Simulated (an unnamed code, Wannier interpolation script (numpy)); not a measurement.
# MnRh: Hall response under strain, part 2 of 2

How sensitive is the Hall response of MnRh to the lattice?

unnamed code; PBEsol, plane waves, spinors with spin–orbit coupling; Wannier interpolation.

So far. Step 5 (The state with spin–orbit coupling, the unnamed code): The run ends ferromagnetic, in the typed pattern. Step 6 (Wannier functions): The run wrote the overlaps, projections and energies for the next step.

## 7. Berry-phase sums

Level of this step: Wannier interpolation of PBEsol plane-wave DFT on spinors with spin-orbit coupling, norm-conserving fully relativistic potentials; rigid bands, intrinsic parts; majority spin along the axis (Wannier interpolation script (numpy)).

The script again builds its own model from the overlaps and sums it.

berry.in reads:

```
seed = w
model = projections
fermi_energy = 17.65633
temperature = 300
threads = 2
electrons = 16
moments = 0.000 0.000 3.246  0.000 0.000 0.115
meshes = 15 15 12  35 35 28  55 55 44
reduce_mesh = true
outer_window = 9.74 58.99
frozen_window = 9.74 20.66
subspace_iterations = 15
spread_steps = 150
start = atomic
broadening = 0.1
plane = -0.5 -0.5 -0.0  1 0 0  0 1 0
plane_points = 61
node_window = 0.2
node_mesh = 14
tight_binding_limit = true
bands_file = bands.tsv
path = 0 0 0  0 0.5 0  0.5 0.5 0  0 0 0  0 0 0.5  0 0.5 0.5
check_window = 1.5
```

On the command line:

```console
python berry.py berry.in
```

Numbers of over 12 decimals in the logs are rounded to 6 here.

What it wrote:

```text
Wannier interpolation of Berry-phase quantities

 bands 86, functions 36, k-points 100 (5 5 4), neighbours 6
 states in the outer window: 63 to 69; frozen: 20 to 24
 subspace: Omega_I = 25.7014 A^2 after 15 iterations; least singular value of the projections 5.79e-02; spread descent 58 steps; share on the trial orbitals 0.9891
 total spread 41.7526 A^2
   n      centre (A)                     spread (A^2)
   1    0.0000    0.0001    0.0000     1.4710
   2    0.0001    0.0000    0.0000     1.4686
   3    0.0000    0.0000    0.0001     1.7870
   4    0.0000    0.0000    0.0000     1.8458
   5    0.0000    0.0000    0.0000     1.7000
   6   -0.0001    0.0000    0.0000     1.7810
[...]
sums are averaged over 16 operations of the point group (8 with time reversal)
 Fermi level of the model for 16 electrons at 300 K: 17.6306 eV (-26 meV from the typed one)

 bands on the path within 1.5 eV of the Fermi level: miss against the run's own, r.m.s. 11.1 meV, largest 101 meV (1244 levels)
 model ready after 16 s

 anomalous Hall conductivity at the Fermi level (S/cm)
   mesh            T = 0: yz          zx          xy    |  T: yz          zx          xy       seconds   points summed
   15   15   12          0.0         0.0     -1089.9  |         0.0         0.0     -1125.9       4.5      2700
   35   35   28          0.0         0.0     -1651.4  |         0.0         0.0     -1788.1       6.3      4000
   55   55   44          0.0         0.0      -891.2  |         0.0         0.0     -1415.1      19.7     12600
 mesh 15 15 12: spin Hall z:xy x:yz y:zx     530.4    1485.6     665.0; orbital    1679.4    1958.9    1387.4; Nernst   0.000   0.000  -2.964
 mesh 35 35 28: spin Hall z:xy x:yz y:zx     702.4    1760.9     -52.9; orbital    1887.9    2139.0    2271.0; Nernst   0.000   0.000   1.421
 mesh 55 55 44: spin Hall z:xy x:yz y:zx     566.8    1689.3      92.8; orbital    1976.3    2073.4    2365.5; Nernst   0.000   0.000  -1.725
 without the off-diagonal position elements, mesh 35 35 28, at T:         0.0         0.0     -1782.9
 largest part removed by the averaging on the shifted mesh 15 15 12 (noise of model and mesh): ahc 276, shc 270, ohc 928

 at the Fermi level, T = 300 K: states below 15.999, density of states 2.699 /eV a cell
 anomalous Nernst conductivity yz zx xy (A/(m K)):     0.000     0.000    -1.725
 plasma energies xx yy zz (eV):    5.544    5.544    6.609
 spin moment of the model (muB):    0.000    0.000    3.668
 orbital moment about the atoms (muB):   0.0000   0.0000   0.0150
 spin Hall conductivity ((hbar/e) S/cm); rows current, columns field
   x         0.0        0.0        0.0
             0.0        0.0     1689.3
             0.0      -92.8        0.0
   y         0.0        0.0    -1689.3
             0.0        0.0        0.0
            92.8        0.0        0.0
   z         0.0      566.8        0.0
          -566.8        0.0        0.0
             0.0        0.0        0.0
 orbital (atom-centred) Hall conductivity ((hbar/e) S/cm); rows current, columns field
   x         0.0        0.0        0.0
             0.0        0.0     2073.4
             0.0    -2365.5        0.0
   y         0.0        0.0    -2073.4
             0.0        0.0        0.0
          2365.5        0.0        0.0
   z         0.0     1976.3        0.0
         -1976.3        0.0        0.0
             0.0        0.0        0.0
[...]
curvature map on 61 x 61 points: largest |Omega| x y z (A^2)        0.0        0.0       41.3

 touching points of neighbouring bands within 0.2 eV: 40 found (10 s; the search isn't exhaustive)
    k (fractional)              lower band  E-EF (eV)  Chern number
   0.0008   0.0170  -0.5000       19      -0.158 line or unresolved
   0.0249   0.4375  -0.5000       15       0.045 line or unresolved
   0.4375   0.0249   0.5000       15       0.045 line or unresolved
   0.0753  -0.3562  -0.3490       16      -0.003       -1
  -0.3562   0.0753  -0.3490       16      -0.003       -1
  -0.4198  -0.4198  -0.1247       13      -0.145       -1
   0.0000   0.0000  -0.3634       18      -0.125 line or unresolved
  -0.0564   0.0029   0.0000       15       0.131 line or unresolved
   0.0029  -0.0564   0.0000       15       0.131 line or unresolved
   0.5000   0.5000   0.0827       12      -0.013       -1
  -0.4198  -0.4198   0.1247       13      -0.145       +1
   0.0000   0.0000   0.3634       18      -0.125 line or unresolved
   0.4822   0.1742  -0.5000       16       0.127 line or unresolved
   0.1742   0.4822  -0.5000       16       0.127 line or unresolved
   0.4260   0.4260  -0.0529       12      -0.033       +1
  -0.0082  -0.0082  -0.3418       17      -0.084 line or unresolved
   0.0000   0.0000   0.0893       15       0.168       -1
   0.0000   0.0000   0.3243       17      -0.050 line or unresolved
  -0.2335   0.0902   0.3656       17      -0.120       -1
   0.0902  -0.2335   0.3656       17      -0.120       -1
  -0.4410   0.0023   0.5000       16       0.120 line or unresolved
   0.0023  -0.4410  -0.5000       16       0.120 line or unresolved
  -0.0717  -0.3936  -0.3322       16       0.074       +1
  -0.3936  -0.0717  -0.3322       16       0.074       +1
   0.0717   0.3936  -0.3322       16       0.074       +1
   0.3936   0.0717  -0.3322       16       0.074       +1
  -0.4374   0.0256   0.5000       15       0.044 line or unresolved
   0.0256  -0.4374   0.5000       15       0.044 line or unresolved
   0.4428   0.0229  -0.5000       16       0.111 line or unresolved
   0.0229   0.4428  -0.5000       16       0.111 line or unresolved
  -0.4260  -0.4260  -0.0529       12      -0.033       +1
   0.0000   0.0000  -0.0893       15       0.168       +1
  -0.4945  -0.1799   0.5000       16       0.136 line or unresolved
  -0.1799  -0.4945  -0.5000       16       0.136 line or unresolved
   0.0902   0.2335   0.3656       17      -0.120       -1
   0.2335   0.0902   0.3656       17      -0.120       -1
   0.0000   0.0000   0.1620       16       0.118       +1
   0.0049  -0.2619  -0.5000       17      -0.002 line or unresolved
  -0.2619   0.0049   0.5000       17      -0.002 line or unresolved
   0.5000  -0.5000   0.0741       11      -0.006       +1

 done after 68 s
```

Wall time 68 s (2 threads of Arm Neoverse V1, shared host); peak memory 0.43 GiB; 1.7 min of CPU time.

Counting electrons on the dense mesh moves the Fermi energy by -26 meV from the typed one; the mesh and smearing of the self-consistent run and the miss of the model all enter. All sums of the script use the moved value.

The model follows the run's bands within 1.5 eV of the Fermi energy to 11 meV r.m.s. and 101 meV at worst, inside the 50 and 400 meV that were set as limits.

On the meshes from coarse to fine the Hall conductivity along the spin axis at 300 K reads -1126, -1788 and -1415 S/cm. The last step changes it by about 26 %, so the sum is not converged.

On the meshes from coarse to fine the spin Hall component z:xy at 300 K reads 530, 702 and 567 (hbar/e) S/cm. The last step changes it by about 24 %, so the sum is not converged.

## 8. The other members

The remaining members follow the same steps, on meshes that follow the cell. Their meshes and the values on the three meshes of the zone sum are listed; a run whose values don't stand shows the reason.

| run | SCF mesh | Wannier mesh | finest sum | net moment (μB) | Hall value where the run is magnetic, else spin Hall, on the three meshes |
| --- | --- | --- | --- | --- | --- |
| axial strain +0.080 | 8×8×6 | 5×5×4 | 55×55×44 | 2.95 | -1482, -1372, -1382 |
| axial strain +0.040 | 8×8×6 | 5×5×4 | 55×55×44 | 3.14 | -1518, -1223, -1190 |
| volume strain -0.060 | 8×8×6 | 5×5×4 | 55×55×44 | 3.16 | -1537, -1836, -1906 |

## 9. Side by side

| run | Hall conductivity along the spin axis (S/cm) | spin Hall conductivity ((hbar/e) S/cm) | miss along the path near the Fermi energy, r.m.s. (eV) | core-minutes |
| --- | --- | --- | --- | --- |
| unstrained | -1055 | 425 | 0.0138 | 19 |
| volume strain +0.060 | -1415 | 567 | 0.0111 | 8.8 |
| axial strain +0.080 | -1382 | 220 | 0.0110 | 13 |
| axial strain +0.040 | -1190 | 312 | 0.0124 | 26 |
| volume strain -0.060 | -1906 | 498 | 0.0149 | 17 |

The runs together. Anomalous Hall conductivity against shift of the Fermi energy, zero at the neutral filling:

| shift of the Fermi energy (eV) | unstrained (S/cm) | volume strain +0.060 (S/cm) | axial strain +0.080 (S/cm) | axial strain +0.040 (S/cm) | volume strain -0.060 (S/cm) |
| --- | --- | --- | --- | --- | --- |
| -1.50 | 1048 | 1091 | 1536 | 1234 | 529 |
| -1.40 | 1247 | 1157 | 1450 | 1362 | 448 |
| -1.25 | 804 | 1592 | 1379 | 930 | 457 |
| -1.15 | 368 | 704 | 1077 | 144 | 113 |
| -1.00 | -88.2 | 32.4 | 43.1 | -168 | -71 |
| -0.90 | -388 | 207 | -276 | -299 | -422 |
| -0.80 | -438 | 37.9 | -40.6 | 151 | 205 |
| -0.65 | -670 | -988 | 208 | -307 | 109 |
| -0.55 | -1246 | -1205 | -222 | -691 | -140 |
| -0.40 | -1341 | -1102 | -473 | -1143 | -1310 |
| -0.30 | -1316 | -1160 | -1088 | -1316 | -1757 |
| -0.20 | -1285 | -1046 | -1246 | -1190 | -1856 |
| -0.05 | -1098 | -1522 | -1264 | -1270 | -1898 |
| 0.00 | -1055 | -1415 | -1382 | -1190 | -1906 |
| 0.05 | -1228 | -1328 | -1709 | -1427 | -1670 |
| 0.20 | -1414 | -1031 | -1954 | -2229 | -1172 |
| 0.30 | -1095 | -967 | -2307 | -1728 | -1769 |
| 0.40 | -928 | -483 | -1290 | -1254 | -1571 |
| 0.55 | -530 | -459 | -604 | -710 | -1332 |
| 0.65 | -598 | -381 | -379 | -477 | -738 |
| 0.80 | -568 | -528 | -342 | -368 | -254 |
| 0.90 | -444 | -694 | -310 | -349 | -409 |
| 1.00 | -410 | -492 | -272 | -480 | -277 |
| 1.15 | -212 | -310 | -123 | -166 | -298 |
| 1.25 | -110 | -80.7 | -20.7 | -159 | -251 |
| 1.40 | -81.1 | -59.4 | -86.9 | -174 | -400 |
| 1.50 | -67.7 | 99.9 | -132 | -301 | -465 |

## 10. What came out

```yaml
hall_conductivity_along_the_spin_axis_unstrained: -1055 S/cm, in doubt
hall_conductivity_along_the_spin_axis_volume_strain_plus_0p060: -1415 S/cm, in doubt
hall_conductivity_along_the_spin_axis_axial_strain_plus_0p080: -1382 S/cm
hall_conductivity_along_the_spin_axis_axial_strain_plus_0p040: -1190 S/cm
hall_conductivity_along_the_spin_axis_volume_strain_minus_0p060: -1906 S/cm
```

In words: The Hall conductivity along the spin axis spans -1906 to -1055, but some of these values are in doubt, so no trend is shown. Atoms moved with the cell and were not relaxed. In doubt for unstrained: the Hall value (not converged in the mesh) and the spin Hall value (not converged in the mesh). In doubt for volume strain +0.060: the Hall value (not converged in the mesh) and the spin Hall value (not converged in the mesh). In doubt for axial strain +0.080: the spin Hall value (not converged in the mesh; on the coarsest mesh the averaging over the point group removed a part that isn't small against it). In doubt for axial strain +0.040: the spin Hall value (not converged in the mesh). In doubt for volume strain -0.060: the spin Hall value (not converged in the mesh; on the coarsest mesh the averaging over the point group removed a part that isn't small against it). The net moments of the self-consistent runs, an atom, are 1.76 μB (unstrained), 1.81 μB (volume strain +0.060), 1.48 μB (axial strain +0.080), 1.57 μB (axial strain +0.040) and 1.58 μB (volume strain -0.060). The last mesh step of the sums reaches 718 S/cm, and differences under that aren't resolved. The key l_leaves_out is set in some of the runs alone, so the orbital Hall values in their logs rest on different operators. Some of the Wannier steps also ran the program's own minimisation, which adds to their cost and isn't used in the sums. Axial strain changes the main axis by the stated share at fixed volume. Only the intrinsic part is computed; wherever there are carriers, scattering adds side-jump and skew parts of either sign. The typed magnetic state was kept; it was not shown to be the lowest, and a real sample may order otherwise.

[Logs and program files are shortened in this print: banners, set-up blocks, solver, clock and traceback lines can be left out without a mark of their own.]

[Logs are printed without paths, hosts, clocks, repeated set-up lines and the standing remarks that a program may print on its own settings, such as how far it seeks lower states.]

[Hosts, paths, dates, database ids (printed as entryN), source tags and the programs' standing remarks are cut or masked in the printed files.]

[Where a cell is said to come from a database of computed structures, the database is the Materials Project.]

[Lattice constants of own cells that a recipe calls measured were typed without a cited source.]
